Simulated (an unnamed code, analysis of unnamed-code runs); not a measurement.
# A defect in a sheet: V_S (site 2) in monolayer SiS2, part 3 of 3

Question: what does V_S (site 2) cost in monolayer SiS2, which spin state does it take, and where do its states lie against the vacuum level? Model: a cell of 48 host atoms with 1 S taken out, with vacuum above and below.

unnamed code; plane-wave PAW DFT, LDA; supercells relaxed in a periodic cell with vacuum, the primitive cell and the final single points with the Coulomb interaction cut along the normal.

So far. Step 4 (Band edges against the vacuum level): The band edges were searched for over the zone, on the density of this mesh. The valence top lies 6.58 eV and the conduction bottom 3.51 eV below the vacuum level: a gap of 3.07 eV. Step 5 (Relaxing the neutral defect): With the common shift of the atoms taken out, the largest displacement is 0.79 Å, and the sheet with its defect is 0.49 Å thicker than the perfect one.

## (6) Energies and states on the vacuum scale

Level of this step: plane-wave PAW DFT, LDA, Coulomb cut-off along the normal; single point of a defect in a monolayer on the structure relaxed with LDA (unnamed code).

Single points with the cut-off give energies without the images along the normal, and levels against the vacuum; the images in the plane remain.

The cell differs from the one that the last finished run ended in (c 17.000 → 33.000 Å).

The input, q0.point.lda/input.yaml:

```yaml
crystal:
  lattice:
    - [11.57566637, 0.0, 0.0]
    - [0.0, 14.9723177, 0.0]
    - [0.0, 0.0, 33.0]
  atoms:
    - { symbol: Si, position: [0.00458431, 0.4975895, 0.47481876] }
    - { symbol: Si, position: [0.24647166, 0.11773528, 0.47873629] }
[... 17 atom lines left out ...]
    - { symbol: S, position: [0.38243068, 0.52504643, 0.44521623] }
[... 4 atom lines left out ...]
    - { symbol: Si, position: [0.53640886, 0.51025479, 0.48140887] }
[... 3 atom lines left out ...]
    - { symbol: S, position: [0.57828151, 0.37524437, 0.4646296] }
[... 8 atom lines left out ...]
    - { symbol: Si, position: [0.72259041, 0.58851124, 0.48162959] }
[... 3 atom lines left out ...]
    - { symbol: S, position: [0.76293041, 0.71928057, 0.4585853] }
    - { symbol: S, position: [0.83107135, 0.49099993, 0.45274689] }
[... 3 atom lines left out ...]
    - { symbol: S, position: [0.50030724, 0.74703761, 0.54305813] }
  periodic: [true, true, false]
basis:
  ecutwfc: 420
  xc_grid: 2
hamiltonian:
  xc: lda
kpoints:
  mp_grid: { grid: [1, 1, 1] }
scf:
  occupations: { method: fixed }
  max_iter: 60
output:
  forces: true
  eigenvalues: true
  eigenstates: { localisation: true }
  populations: true
  band_densities: [{ bands: [v1, v1] }, { bands: [c1, c1] }]
  write_density: true
  write_potential: true
  volumetric_format: npy
checkpoint:
  write: "../q0.point.lda.run"
  compress: false
  write_wavefunctions: false
  write_every: 100000
```

Launch:

```console
$ dft run input.yaml --threads 4 --pin off --max-ram 15073MiB --backend cpu --events-out ev --progress --plain --runs-dir out
```

Numbers of over 12 decimals in the logs are rounded to 6 here.

The program printed:

```text
[...]
Crystal: 47 atoms, lattice volume = 5719.380 Å³
Basis set: ecut = 420 eV, 111807 PW (Γ), exchange–correlation on 160×216×450 points (8 copies of the dense FFT grid, shifted against one another)
Bands: 172, of which v1, the nominal top of the filled ones, is band 125 counted from 1 (124 counted from 0)
Symmetry: 1 space group operations
[...]
k-points: 1
[...]
SCF iter   1: F=—  HF=-36721.055473 eV  |F-HF|=—  |Δ(HF+E_count)|=         —  Δρ=2.24e-3  dr2=2.86e-1  ethr=1.77e-3  ⟨swp⟩=8.0  Hψ=920  notcnv=0  defer=45
[...]
SCF iter   9: F=-36720.985460 eV  HF=-36720.985460 eV  |F-HF|=1.18e-8  |Δ(HF+E_count)|=   2.32e-7  Δρ=1.03e-6  dr2=8.83e-8  ethr=4.00e-11  ⟨swp⟩=44.0  Hψ=2852  notcnv=0
SCF 1 converged in 9 iterations: F = -36720.985460 eV  dr2 = 8.83e-8
[...]
SCF converged after 9 iterations
Free energy (F): -36720.985460 eV
[...]
Internal energy: -36720.985460 eV  (E = F + TS)
E sigma→0 (E₀):  -36720.985460 eV
Fermi energy:    -6.512571 eV
[...]
--- Forces (eV/Å), atoms counted from 1 ---
  atom   1  Si     0.00155867    -0.00375937     0.00876213
  atom   2  Si    -0.00805745     0.00864640    -0.00447177
  [... 11 atoms left out ...]
  atom  14  Si    -0.00405157    -0.00508352     0.00022061
  [... 3 atoms left out ...]
  atom  18  S      0.00212575    -0.00243757    -0.00649867
  [... 1 atom left out ...]
  atom  20  S     -0.00834917    -0.00047755    -0.00481139
  [... 4 atoms left out ...]
  atom  25  Si     0.01122490     0.00369319     0.00642506
  [... 3 atoms left out ...]
  atom  29  S      0.00370900    -0.00199803     0.00175048
  [... 4 atoms left out ...]
  atom  34  S      0.00036937    -0.00102423    -0.00331252
  [... 3 atoms left out ...]
  atom  38  Si    -0.00927139    -0.00300477     0.00939838
  [... 3 atoms left out ...]
  atom  42  S      0.00148512     0.00591945    -0.00623015
  atom  43  S      0.00183852    -0.00691729    -0.00565197
  [... 3 atoms left out ...]
  atom  47  S     -0.00019729     0.00448075    -0.00478211
  max |Σ_I F_I| component: 2.66e-5 eV/Å
--- Band table (eV) ---
[...]
° read free of the cell's end (the report's vacuum.weakly_bound_levels)
--- Löwdin populations: 47 sites ---
  site symbol       q [e]
     0     Si      3.2792
     1     Si      3.2845
  [... 11 atoms left out ...]
    13     Si      3.2759
  [... 3 atoms left out ...]
    17      S      6.2246
  [... 1 atom left out ...]
    19      S      6.2221
  [... 4 atoms left out ...]
    24     Si      3.4380
  [... 3 atoms left out ...]
    28      S      6.2195
  [... 4 atoms left out ...]
    33      S      6.2097
  [... 3 atoms left out ...]
    37     Si      3.4627
  [... 3 atoms left out ...]
    41      S      6.2240
    42      S      6.2365
  [... 3 atoms left out ...]
    46      S      6.2290
  spilling = 0.017247 (of n_electrons = 250.000000)
--- Band densities, each state counted as filled ---
  window                                       electrons  max residual (eV)  cut levels
  bands: [v1, v1]                               2.000000             2.8e-9           0
  bands: [c1, c1]                               2.000000             2.6e-4           0
```

Wall time 43 s (4 threads of Arm Neoverse V1, shared host); peak memory 3.4 GiB.

With the cut-off the largest force on the relaxed structure is 0.020 eV/Å, so the structure stays at rest.

From eigenstates.tsv, first k-point; energies on the run's zero. The participation number counts the atoms that a state is spread over, of 47; bands count from 0.

```csv
spin,band,energy (eV),occupation,participation,largest share on,share
both,119,-6.786,2.00,21.8,S21,0.08
both,120,-6.730,2.00,21.8,S6,0.11
both,121,-6.712,2.00,22.0,S19,0.10
both,122,-6.674,2.00,18.4,S10,0.13
both,123,-6.618,2.00,17.5,S42,0.11
both,124,-6.513,2.00,12.2,S29,0.20
both,125,-3.620,0.00,19.5,Si25,0.14
both,126,-3.469,0.00,35.8,Si25,0.07
both,127,-3.270,0.00,36.3,Si25,0.06
both,128,-3.235,0.00,19.5,Si38,0.14
both,129,-3.112,0.00,28.4,S44,0.08
```

Under LDA at the zone centre alone, the highest filled state is spread over 12 of 47 atoms, and the lowest empty one, 2.89 eV above it, is spread over 19 of 47 atoms.

Löwdin populations of the atoms near the centre, and their excess over far atoms of the same element, which can also hold differences between inequivalent host sites (the log counts sites from 0):

```csv
atom,distance from the centre (Å),electrons,excess
Si25,1.91,3.438,0.154
Si38,1.99,3.463,0.179
S20,2.63,6.222,0.003
S42,2.67,6.224,0.005
S43,3.49,6.236,0.018
S29,3.62,6.219,0.001
S34,3.67,6.210,-0.009
Si14,3.69,3.276,-0.008
```

Smooth density of the highest filled band in the ca plane at fractional y = 0.615, through the centre, with atoms of Si and S within 0.45 Å of it.

Values in units of 1e-2 Å⁻³, 13 rows by 16 columns, each cell a mean:
```
0.0 0.0 0.0 0.0 0.0 0.0 0.0 0.0 0.0 0.0 0.0 0.0 0.0 0.0 0.0 0.0
0.0 0.0 0.0 0.0 0.0 0.0 0.0 0.1 0.1 0.0 0.1 0.1 0.0 0.0 0.0 0.0
0.0 0.0 0.0 0.0 0.0 0.0 0.0 0.0 0.0 0.0 0.2 0.3 0.0 0.0 0.0 0.0
0.0 0.0 0.0 0.0 0.0 0.0 0.0 0.0 0.0 0.0 0.3 0.4 0.0 0.0 0.0 0.0
0.0 0.0 0.0 0.0 0.0 0.0 0.0 0.0 0.0 0.0 0.1 0.1 0.0 0.0 0.0 0.0
0.0 0.0 0.0 0.0 0.0 0.0 0.0 0.0 0.0 0.0 0.0 0.0 0.0 0.0 0.0 0.0
0.0 0.0 0.0 0.0 0.0 0.0 0.0 0.1 0.0 0.0 0.0 0.0 0.0 0.0 0.0 0.0
0.0 0.0 0.0 0.0 0.0 0.0 0.1 0.4 0.3 0.1 0.2 0.2 0.0 0.0 0.0 0.0
0.0 0.0 0.0 0.0 0.0 0.0 0.1 0.4 0.5 0.3 1.9 1.2 0.0 0.0 0.0 0.0
0.0 0.0 0.0 0.0 0.0 0.0 0.0 0.1 0.1 0.1 0.9 0.7 0.0 0.0 0.0 0.0
0.0 0.0 0.0 0.0 0.0 0.0 0.0 0.1 0.2 0.2 1.2 1.0 0.0 0.0 0.0 0.0
0.0 0.0 0.0 0.0 0.0 0.0 0.0 0.1 0.2 0.0 0.1 0.1 0.0 0.0 0.0 0.0
0.0 0.0 0.0 0.0 0.0 0.0 0.0 0.0 0.0 0.0 0.0 0.0 0.0 0.0 0.0 0.0
```
Columns run along c (16.0 Å, from fractional 0.21 to 0.69 of the cell), rows up along a (11.6 Å). Atoms in or near the plane, at fractional coordinates: Si at (0.47, 0.26), S at (0.44, 0.10), S at (0.54, 0.27), Si at (0.48, 0.72), S at (0.54, 0.76).

Smooth density of the lowest empty band in the ca plane at fractional y = 0.615, through the centre, with atoms of Si and S within 0.45 Å of it.

Values in units of 1e-2 Å⁻³, 13 rows by 16 columns, each cell a mean:
```
0.0 0.0 0.0 0.0 0.0 0.0 0.0 0.2 0.5 0.5 0.2 0.0 0.0 0.0 0.0 0.0
0.0 0.0 0.0 0.0 0.0 0.0 0.0 0.1 0.3 0.5 0.3 0.0 0.0 0.0 0.0 0.0
0.0 0.0 0.0 0.0 0.0 0.0 0.0 0.0 0.1 0.3 1.2 0.2 0.1 0.0 0.0 0.0
0.0 0.0 0.0 0.0 0.0 0.0 0.0 0.0 0.3 0.2 0.9 0.7 0.0 0.0 0.0 0.0
0.0 0.0 0.0 0.0 0.0 0.0 0.0 0.1 0.2 0.1 0.1 0.2 0.0 0.0 0.0 0.0
0.0 0.0 0.0 0.0 0.0 0.0 0.0 0.3 1.5 1.6 0.3 0.0 0.0 0.0 0.0 0.0
0.0 0.0 0.0 0.0 0.0 0.0 0.0 0.1 0.8 1.5 0.4 0.0 0.0 0.0 0.0 0.0
0.0 0.0 0.0 0.0 0.0 0.0 0.0 0.1 0.3 0.1 0.0 0.0 0.0 0.0 0.0 0.0
0.0 0.0 0.0 0.0 0.0 0.0 0.0 0.1 0.4 0.2 0.1 0.2 0.0 0.0 0.0 0.0
0.0 0.0 0.0 0.0 0.0 0.0 0.1 0.1 0.1 0.1 0.1 0.2 0.0 0.0 0.0 0.0
0.0 0.0 0.0 0.0 0.0 0.0 0.0 0.3 0.9 0.1 0.1 0.0 0.0 0.0 0.0 0.0
0.0 0.0 0.0 0.0 0.0 0.0 0.0 0.4 0.7 0.0 0.0 0.0 0.0 0.0 0.0 0.0
0.0 0.0 0.0 0.0 0.0 0.0 0.1 0.9 0.9 0.2 0.1 0.0 0.0 0.0 0.0 0.0
```
Columns run along c (16.0 Å, from fractional 0.21 to 0.69 of the cell), rows up along a (11.6 Å). Atoms in or near the plane, at fractional coordinates: Si at (0.47, 0.26), S at (0.44, 0.10), S at (0.54, 0.27), Si at (0.48, 0.72), S at (0.54, 0.76).

Electrostatic potential energy in the ca plane at fractional y = 0.615, through the centre, with atoms of Si and S within 0.45 Å of it. With pseudopotentials it is smooth inside the atoms' cores, unlike the true potential.

Values in eV, 13 rows by 16 columns, each cell a mean:
```
  0   0   0   0   0   0   0  -1  -2  -2  -1  -1   0   0   0   0
  0   0   0   0   0   0   0   0  -1  -2  -2  -3  -1   0   0   0
  0   0   0   0   0   0   0  -1  -9 -15 -20 -32  -4   0   0   0
  0   0   0   0   0   0   0  -3 -24 -35 -21 -31  -4   0   0   0
  0   0   0   0   0   0  -1  -2  -9 -14  -4  -3   0   0   0   0
  0   0   0   0   0   0   0  -1  -2  -3  -1   0   0   0   0   0
  0   0   0   0   0   0   0  -1  -2  -3  -1  -1   0   0   0   0
  0   0   0   0   0   0   0  -1  -3  -2  -1  -1   0   0   0   0
  0   0   0   0   0   0   0  -4 -18 -13 -15 -13  -1   0   0   0
  0   0   0   0   0   0  -1  -7 -37 -29 -33 -30  -2   0   0   0
  0   0   0   0   0   0  -1 -10 -21 -12 -11  -9  -1   0   0   0
  0   0   0   0   0   0  -2 -31 -29  -2   0   0   0   0   0   0
  0   0   0   0   0   0  -1 -16 -14  -2  -1   0   0   0   0   0
```
Columns run along c (16.0 Å, from fractional 0.21 to 0.69 of the cell; values clipped at the 3rd and 97th percentile), rows up along a (11.6 Å). Atoms in or near the plane, at fractional coordinates: Si at (0.47, 0.26), S at (0.44, 0.10), S at (0.54, 0.27), Si at (0.48, 0.72), S at (0.54, 0.76).

Formation energy from total energies, with S (S12 rings, Pnnm; not the stable S8 form) as references:

```csv
total moment (μB),formation energy (eV)
0,1.87
```

At the limits that the elements set: 1.87 eV (S-rich) and 0.92 eV (Si-rich); other compounds of these elements are not counted.

## (7) Outcome

| Item | Value |
| --- | --- |
| valence top of the perfect sheet below vacuum | 6.58 eV |
| gap of the perfect sheet (LDA) | 3.07 eV |
| largest displacement, common shift taken out | 0.79 Å |
| atoms nearest to the centre | Si 1.91, Si 1.99, S 2.63, S 2.67, S 3.49, S 3.62, S 3.67 Å |
| formation energy, elements as references (LDA) | 1.87 eV |
| moment of the lowest state among those obtained | 0 μB |
| levels over 0.1 eV inside the gap, on about a quarter of the atoms or fewer | 0 |
| further levels over 0.1 eV inside the gap, spread wider | 1 |

Under LDA the neutral defect costs 1.87 eV against the perfect sheet and the elements' reference phases, without spin polarisation, the only state obtained. At the first k-point no level inside the gap and clear of its edges is confined to about a quarter of the atoms or fewer. 1 more level lies inside the gap, spread over more atoms. What this leaves open: the images lie 11.6 Å apart in the plane; semilocal functionals make the gap too small and spread bound carriers; Kohn–Sham levels are not transition levels, and excitons, strong in sheets, are left out; a free-standing sheet, no substrate.

[Logs are printed without paths, hosts, clocks, repeated set-up lines and the standing remarks that a program may print on its own settings, such as how far it seeks lower states.]

[Hosts, paths, dates, database ids (printed as entryN), source tags and the programs' standing remarks are cut or masked in the printed files.]

[Maps of the electrostatic potential energy from the unnamed code leave out the sawtooth potential of an applied field or a dipole correction, so their vacuum need not be flat.]
